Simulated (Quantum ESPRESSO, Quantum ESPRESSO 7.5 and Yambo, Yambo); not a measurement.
**BaO2 (Cmmm): G0W0 on several meshes in Yambo**

How does the mesh move the gap of BaO2 (Cmmm)?

Calculated with Quantum ESPRESSO 7.5 and Yambo 5.3.0; LDA and many-body steps on it, plane waves.

### Step 1. Starting point

The structure is orthorhombic, space group Cmmm (No. 65). Conventional cell: a = 3.875 Å, b = 7.921 Å, c = 3.664 Å, α = 90.00°, β = 90.00°, γ = 90.00°. Ba has 8 O at 2.77 Å nearest. Nearest to O lie 1 O at 1.52 Å and 4 Ba at 2.77 Å. Farther neighbours and most contacts between anions are not listed.

The cell and positions are those that the Materials Project relaxed with its own functionals (PBE, PBE+U or r2SCAN), kept fixed. Spin-orbit coupling is left out unless a step names it.

### Step 2. Empty states on the mesh, 4×4×4 mesh, 178 bands

This step: Quantum ESPRESSO 7.5; DFT, LDA, plane waves, norm-conserving pseudopotentials.

The sums over transitions need many empty states on a uniform mesh; this step solves for them.

Input file pw.in:

```
&control
  calculation = 'nscf'
  prefix = 'x'
  outdir = 'o'
  pseudo_dir = 'pseudo'
/
&system
  ibrav = 0
  nat = 3
  ntyp = 2
  ecutwfc = 72.0
  nbnd = 178
  force_symmorphic = .true.
/
&electrons
  conv_thr = 1e-9
  electron_maxstep = 80
  diago_full_acc = .true.
  diago_thr_init = 5e-6
/
ATOMIC_SPECIES
  Ba 137.33 Ba.upf
  O 15.999 O.upf
CELL_PARAMETERS angstrom
  1.9377000000 -3.9604690000 0.0000000000
  1.9377000000 3.9604690000 0.0000000000
  0.0000000000 0.0000000000 3.6637400000
ATOMIC_POSITIONS crystal
  Ba 0.0000000000 0.0000000000 0.0000000000
  O 0.4038530000 0.5961470000 0.5000000000
  O 0.5961470000 0.4038530000 0.5000000000
K_POINTS automatic
  4 4 4 0 0 0
```

Started as:

```sh
$ OMP_NUM_THREADS=1 mpirun -n 4 pw.x -nk 4 -in pw.in > pw.out
```

What it wrote:

```text
Program PWSCF v.7.5 starts

     This program is part of the open-source Quantum ESPRESSO suite
     for quantum simulation of materials; please cite
         "P. Giannozzi et al., J. Phys.:Condens. Matter 21 395502 (2009);
         "P. Giannozzi et al., J. Phys.:Condens. Matter 29 465901 (2017);
         "P. Giannozzi et al., J. Chem. Phys. 152 154105 (2020);
     in publications or presentations arising from this work. More details at

     Atomic positions and unit cell read from directory:
     o/x.save/

     Message from routine setup:
[...]
k = 0.0000 0.0000-0.6017 (  3898 PWs)   bands (ev):

[...]
62.9409  63.5129  64.3053  65.2360  65.2909  65.3800  66.2584  66.2675
     [... 11 further rows ...]
   111.7507 112.0810 114.1672 114.3990 117.3265 117.3958 117.5737 117.7709
   118.0122 118.0408

          k = 0.2844 0.1392 0.0000 (  3932 PWs)   bands (ev):

     [... further k-points ...]

     highest occupied, lowest unoccupied level (ev):     6.9555    9.1631

     XML data file, pseudopotentials, collected wavefunctions

=------------------------------------------------------------------------------=
   JOB DONE.
=------------------------------------------------------------------------------=
```

The job ended after 33 s (4 MPI ranks of Arm Neoverse V2, shared host; peak memory 0.45 GiB).

This step gave:

```yaml
gap: 2.208 eV
k_of_the_valence_top: -0.5, -0.5, -0.5
k_of_the_conduction_bottom: 0, 0, 0
least_direct_gap: 2.353 eV
k_points_computed: 21
lowest_point_of_the_top_converged_band_above_the_valence_top: 109.2004 eV
```

On this mesh the gap is 2.208 eV.

The density comes from a self-consistent run that is not shown.

### Step 3. Conversion and set-up

This step: Yambo 5.3.0; conversion and set-up on LDA, plane waves, norm-conserving pseudopotentials.

The states are converted to the many-body program's format and the q mesh is built.

Started as:

```sh
$ (cd o/x.save; p2y > p2y.log; mv SAVE ../..); yambo > setup.log
```

What it wrote:

```text
 Yambo, version 5.3.0

 [02] CORE Variables Setup
 =========================

  [02.01] Unit cells
  ==================

  Cell kind             :  FC-ORTHOROMBIC (b<a)
  Atoms in the cell     :  Ba  O
  number of Ba atoms    :  1
  number of O  atoms    :  2

  List of atomic masses
  Mass of Ba    :  137.3300
  Mass of O     :  15.99900

  List of atomic coordinates    : [cc]
  Ba1       :  0.000000  0.000000  0.000000  order 1
  O1       :  3.661722  1.439167  3.461733  order 2
  O2       :  3.661722 -1.439167  3.461733  order 3

[...]
rlu = crystal or reduced units; cc = cartesian coordinates; iku = interal k-units

 Q [ 1]         [rlu]:  0.000000  0.000000  0.000000
 Q [ 2]         [rlu]:  0.000000  0.000000  0.250000
 Q [ 3]         [rlu]:  0.000000  0.000000 -0.500000
[...]
Q [ 8]         [rlu]:  0.62783E-16 -0.50000      0.25000
 Q [ 9]         [rlu]:  0.62783E-16 -0.50000     -0.50000
 Q [10]         [rlu]:  0.250000  0.250000  0.000000
     [... 9 further rows ...]
 Q [20]         [rlu]:  0.500000 -0.500000  0.250000
 Q [21]         [rlu]:  0.500000 -0.500000  0.500000

  [03.01] X indexes
  =================

   [03.01.01] Sigma indexes
   ========================

 [06] Game Over & Game summary
```

### Step 4. 4×4×4

G0W0 replaces the xc potential by the self-energy, built once from these orbitals. Only a window of levels is corrected, while the sums run over the empty bands that the input names.

This step: G0W0 on LDA, plane waves, norm-conserving pseudopotentials.

Input file gw2.in:

```
HF_and_locXC
gw0
dyson
ppa
em1d
rim_cut
RandQpts= 1000000
RandGvec= 1 RL
EXXRLvcs= 72 Ry
VXCRLvcs= 288 Ry
Chimod= "HARTREE"
% BndsRnXp
 1 | 79 |
%
NGsBlkXp= 8.5 Ry
% LongDrXp
 1 | 1 | 1 |
%
% GbndRnge
 1 | 79 |
%
DysSolver= "n"
ExtendOut
PPAPntXp= 27.21138 eV
% QPkrange
 21 | 21 | 10 | 13 |
 1 | 1 | 10 | 13 |
%
```

Started as:

```sh
$ OMP_NUM_THREADS=1 mpirun -n 4 yambo -F gw2.in -J gw2 -C gw2 > gw2.log
```

What it wrote:

```text
 Yambo, version 5.3.0

 [02] CORE Variables Setup
 =========================

  [... cell, symmetries and grids as in the set-up ...]

  [02.05] Energies & Occupations
  ==============================

  [X] === General ===
  [X] Electronic Temperature                        :  0.000000  0.000000 [eV K]
  [X] Bosonic    Temperature                        :  0.000000  0.000000 [eV K]
  [X] Finite Temperature mode                       : no
  [X] El. density                                   :  0.39123E+24 [cm-3]
  [X] Fermi Level                                   :  6.955501 [eV]

  [X] === Gaps and Widths ===
  [X] Conduction Band Min                           :  2.207563 [eV]
  [X] Valence Band Max                              :  0.000000 [eV]
  [X] Filled Bands                                  :  11
  [X] Empty Bands                                   :   12  178
  [X] Direct Gap                                    :  2.352642 [eV]
  [X] Direct Gap localized at k                     :  1
  [X] Indirect Gap                                  :  2.207563 [eV]
  [X] Indirect Gap between kpts                     :  21   1
  [X] Last valence band width                       :  1.303748 [eV]
  [X] 1st conduction band width                     :  1.787294 [eV]

 [03] Transferred momenta grid and indexing
 ==========================================

 IBZ Q-points                                      :  21
 BZ  Q-points                                      :   64

 K/Q-points units:
 rlu = crystal or reduced units; cc = cartesian coordinates; iku = interal k-units

 Q [ 1]         [rlu]:  0.000000  0.000000  0.000000
 Q [ 2]         [rlu]:  0.000000  0.000000  0.250000
 Q [ 3]         [rlu]:  0.000000  0.000000 -0.500000
 Q [ 4]         [rlu]: -0.31392E-16  0.25000       0.0000
 Q [ 5]         [rlu]: -0.31392E-16  0.25000      0.25000
 Q [ 6]         [rlu]: -0.31392E-16  0.25000     -0.50000
 Q [ 7]         [rlu]:  0.62783E-16 -0.50000       0.0000
 Q [ 8]         [rlu]:  0.62783E-16 -0.50000      0.25000
 Q [ 9]         [rlu]:  0.62783E-16 -0.50000     -0.50000
 Q [10]         [rlu]:  0.250000  0.250000  0.000000
     [... 9 further rows ...]
 Q [20]         [rlu]:  0.500000 -0.500000  0.250000
 Q [21]         [rlu]:  0.500000 -0.500000  0.500000

 [04] Coloumb potential Random Integration (RIM)
 ===============================================

  [04.01] RIM initialization
  ==========================

  * Diagonal components only detected *

  8 x (sBL volume)        :  0.081708 [a.u.]
  sBZ random points       :  1000000
  Points outside the sBZ  :   7992931
  RL volume               :  0.653665 [a.u.]
  Integrated volume       :  0.654243 [a.u.]

  [04.02] RIM integrals
  =====================

  Gamma point sphere radius             :  0.078712 [a.u.]
  Points outside the sphere             :   799693
  [Int_sBZ(q=0) 1/q^2]*(Vol_sBZ)^(-1/3) =:  7.701057
                                 should be <:  7.795600

  Summary of Coulomb integrals for non-metallic bands |Q|[au] RIM/Bare

  Q [1] 0.100000E-4 0.987872 * Q [16] 0.209882 1.014117
  Q [2] 0.226880 1.080104 * Q [4] 0.238784 1.065053
  Q [17] 0.309071 1.046250 * Q [5] 0.329382 1.054537
  Q [13] 0.380944 1.016938 * Q [19] 0.419763 1.007319
  Q [10] 0.428977 1.025008 * Q [14] 0.443388 1.019315
  Q [3] 0.453760 1.026040 * Q [20] 0.477154 1.011734
  Q [7] 0.477569 1.018119 * Q [11] 0.485280 1.022636
  Q [18] 0.499949 1.020148 * Q [6] 0.512754 1.021293
  Q [8] 0.528722 1.017143 * Q [15] 0.592467 1.013546
  Q [21] 0.618142 1.010835 * Q [12] 0.624436 1.014676
  Q [9] 0.658764 1.012311

 [05] Dipoles
 ============

  [05.01] Setup: observables and procedures
  =========================================

 [06] Dynamic Dielectric Matrix (PPA)
 ====================================

 [WR./gw2//ndb.pp]---------------------------------------------------------------
  Brillouin Zone Q/K grids (IBZ/BZ)                :   21   64   21   64
  RL vectors                                       :   5301 [WF]
[...]
wavefunctions                                    : Slater exchange(X)+Perdew & Wang(C)
  Global Gauge                                     : length
  X matrix size                                    :  143
  X band range                                     :    1   79
  X e/h energy range                               : -1.000000 -1.000000 [eV]
  X Time ordering                                  : R
  X Hxc Kernel                                     : HARTREE
  X Drude frequency                                :  0.000000  0.000000
  X poles                                          :  100.0000 [o/o]
  RL vectors in the sum                            :   5301
  [r,Vnl] included                                 : yes
  Field direction                                  :  0.577350E-5  0.577350E-5  0.577350E-5
  BZ energy Double Grid                            : no
  BZ energy DbGd points                            : 0
  BZ Q point size factor                           : -1.000000
  X Optical Averaged directions                    : none

 [07] Local Exchange-Correlation + Non-Local Fock
 ================================================

 [VXC] Plane waves :  31347
 [EXS] Plane waves :   3923

 QP @ state[ 1 ] K range:  1  1
 QP @ state[ 1 ] b range:  10  13
 QP @ state[ 2 ] K range:  21  21
 QP @ state[ 2 ] b range:  10  13

 [xc] Functional : Slater exchange(X)+Perdew & Wang(C)
 [xc] LIBXC used to calculate xc functional
  PP Number of Atomic Species                      :  2
  NLCC RL compoments                               :  31347
  PP Number of Atomic Species                      :  2
  NLCC RL compoments                               :  31347

 [xc] E_xc :  -10.51390 [Ha]
      E_xc :  -21.02779 [Ry]

  Local XC kind (lXC) : Slater exchange(X)+Perdew & Wang(C)
  Non-Local XC kind (nlXC) : Hartree-Fock

  Corrections @ K [1] :  [eV]
 <10|nlXC|10> = -23.46799  0.23744E-17 <10|lXC|10> = -17.79761 -0.24684E-23
 <11|nlXC|11> = -25.06547  0.14250E-16 <11|lXC|11> = -19.42509 -0.40208E-24
 <12|nlXC|12> = -4.620770  0.27387E-17 <12|lXC|12> = -9.535905 -0.37763E-15
 <13|nlXC|13> = -5.280546 -0.68044E-18 <13|lXC|13> = -10.26605 -0.20680E-23

  Corrections @ K [21] :  [eV]
 <10|nlXC|10> = -23.72461 -0.11450E-16 <10|lXC|10> = -18.20142 -0.47204E-16
 <11|nlXC|11> = -25.37043  0.88578E-17 <11|lXC|11> = -19.71701  0.49538E-25
 <12|nlXC|12> = -8.897261  0.64866E-18 <12|lXC|12> = -14.24977 -0.28323E-15
 <13|nlXC|13> = -9.159652 -0.13648E-17 <13|lXC|13> = -15.65216  0.47204E-15

  [07.01] Hartree-Fock occupations report
  =======================================

  [Hartree-Fock] === General ===
  [Hartree-Fock] Electronic Temperature             :  0.000000  0.000000 [eV K]
  [Hartree-Fock] Bosonic    Temperature             :  0.000000  0.000000 [eV K]
  [Hartree-Fock] Finite Temperature mode            : no
  [Hartree-Fock] El. density                        :  0.39123E+24 [cm-3]
  [Hartree-Fock] Fermi Level                        :  6.955501 [eV]

  [Hartree-Fock] === Gaps and Widths ===
  [Hartree-Fock] Conduction Band Min                :  2.328973 [eV]
  [Hartree-Fock] Valence Band Max                   : -0.110194 [eV]
  [Hartree-Fock] Filled Bands                       :  11
  [Hartree-Fock] Empty Bands                        :   12  178
  [Hartree-Fock] Direct Gap                         :  2.631655 [eV]
  [Hartree-Fock] Direct Gap localized at k          :  19
  [Hartree-Fock] Indirect Gap                       :  2.439168 [eV]
  [Hartree-Fock] Indirect Gap between kpts          :  20  16
  [Hartree-Fock] Last valence band width            :  5.675259 [eV]
  [Hartree-Fock] 1st conduction band width          :  5.481711 [eV]

 [08] Dyson equation: Newton solver
 ==================================

  [08.01] G0W0 (W PPA)
  ====================

  [  GW  ] Bands range     :    1   79
  [GW/PPA] G damping       :  0.100000 [eV]

  QP @ state[ 1 ] K range:  1  1
  QP @ state[ 1 ] b range:  10  13
  QP @ state[ 2 ] K range:  21  21
  QP @ state[ 2 ] b range:  10  13

   Sc/G bands                                       :    1   79
   Sc/G damping                                     :  0.100000 ev
   Sc bands terminator                              : no
   Sx RL components                                 :   3923

   QP @ state[ 1 ] K range                          :  1  1
   QP @ state[ 1 ] b range                          :  10  13
   QP @ state[ 2 ] K range                          :  21  21
   QP @ state[ 2 ] b range                          :  10  13
   GF energies kind                                 : Slater exchange(X)+Perdew & Wang(C)
   GF WF`s kind                                     : Slater exchange(X)+Perdew & Wang(C)
   Xs energies kind                                 : Slater exchange(X)+Perdew & Wang(C)
   Xs WF`s kind                                     : Slater exchange(X)+Perdew & Wang(C)

 [11] Game Over & Game summary
```

Numbers from this step:

| Property | Result |
| --- | --- |
| G0W0 gap on the points computed | 4.027 eV |
| starting gap on the mesh | 2.208 eV |
| k of the valence top | -0.5, -0.5, -0.5 |
| k of the conduction bottom | 0, 0, 0 |
| least direct G0W0 gap on the computed points | 4.204 eV |
| Z at the valence top | 0.7740 |
| Z at the conduction bottom | 0.8569 |

The gap on the mesh goes from 2.21 eV to 4.03 eV, a correction of +1.82 eV.

### Step 5. Empty states on the mesh, 2×2×2 mesh, 79 bands

This step: Quantum ESPRESSO 7.5; DFT, LDA, plane waves, norm-conserving pseudopotentials.

pw.in, as its differences from that of step 2:

```diff
@@ -11,3 +11,3 @@
   ecutwfc = 72.0
-  nbnd = 178
+  nbnd = 79
   force_symmorphic = .true.
@@ -32,2 +32,2 @@
 K_POINTS automatic
-  4 4 4 0 0 0
+  2 2 2 0 0 0
```

Started as:

```sh
$ OMP_NUM_THREADS=1 mpirun -n 4 pw.x -nk 4 -in pw.in > pw.out
```

What it wrote:

```text
[banner, memory and clock lines left out]
Program PWSCF v.7.5 starts

     Atomic positions and unit cell read from directory:
     o/x.save/

     Message from routine setup:
     using ibrav=0 with symmetry is DISCOURAGED, use correct ibrav instead

     G-vector sticks info

     bravais-lattice index     =            0
     lattice parameter (alat)  =       8.3320  a.u.
     unit-cell volume          =     379.4761 (a.u.)^3
     number of atoms/cell      =            3
     number of atomic types    =            2
     number of electrons       =        22.00
[...]
k = 0.0000 0.0000-0.6017 (  3898 PWs)   bands (ev):

[...]
62.9409  63.5129  64.3053  65.2360  65.2909  65.3800  66.2584

          k =-0.5689-0.2783 0.0000 (  3920 PWs)   bands (ev):

[...]
50.6643  51.3959  51.9071  52.6208  53.7533  55.1480  55.2975  55.7356
    55.8986  56.6246  57.3279  58.3777  59.0583  60.1923  60.6244  61.1558
    61.4603  62.5671  62.6900  63.9768  64.3552  64.5662  65.1060

          k =-0.5689-0.2783-0.6017 (  3932 PWs)   bands (ev):

     [... further k-points ...]

     highest occupied, lowest unoccupied level (ev):     6.9555    9.1631

     XML data file, pseudopotentials, collected wavefunctions
```

It took 4.3 s on 4 MPI ranks; peak memory 0.31 GiB.

Numbers from this step:

```
gap                                                           : 2.208 eV
k of the valence top                                          : -0.5, -0.5, -0.5
k of the conduction bottom                                    : 0, 0, 0
least direct gap                                              : 2.353 eV
k points computed                                             : 6
lowest point of the top converged band, above the valence top : 56.2452 eV
```

On this mesh the gap is 2.208 eV.

(Continued in part 2 of 2.)

[Paths, hosts, dates, memory and timing lines, banners, echoed tables and standing remarks are left out of the program output.]

[Logs are printed without paths, hosts, clocks, repeated set-up lines and the standing remarks that a program may print on its own settings, such as how far it seeks lower states.]

[Runs of the session that timed out or met a known fault of the program may be left out.]

[Hosts, paths, dates, database ids (printed as entryN), source tags and the programs' standing remarks are cut or masked in the printed files.]
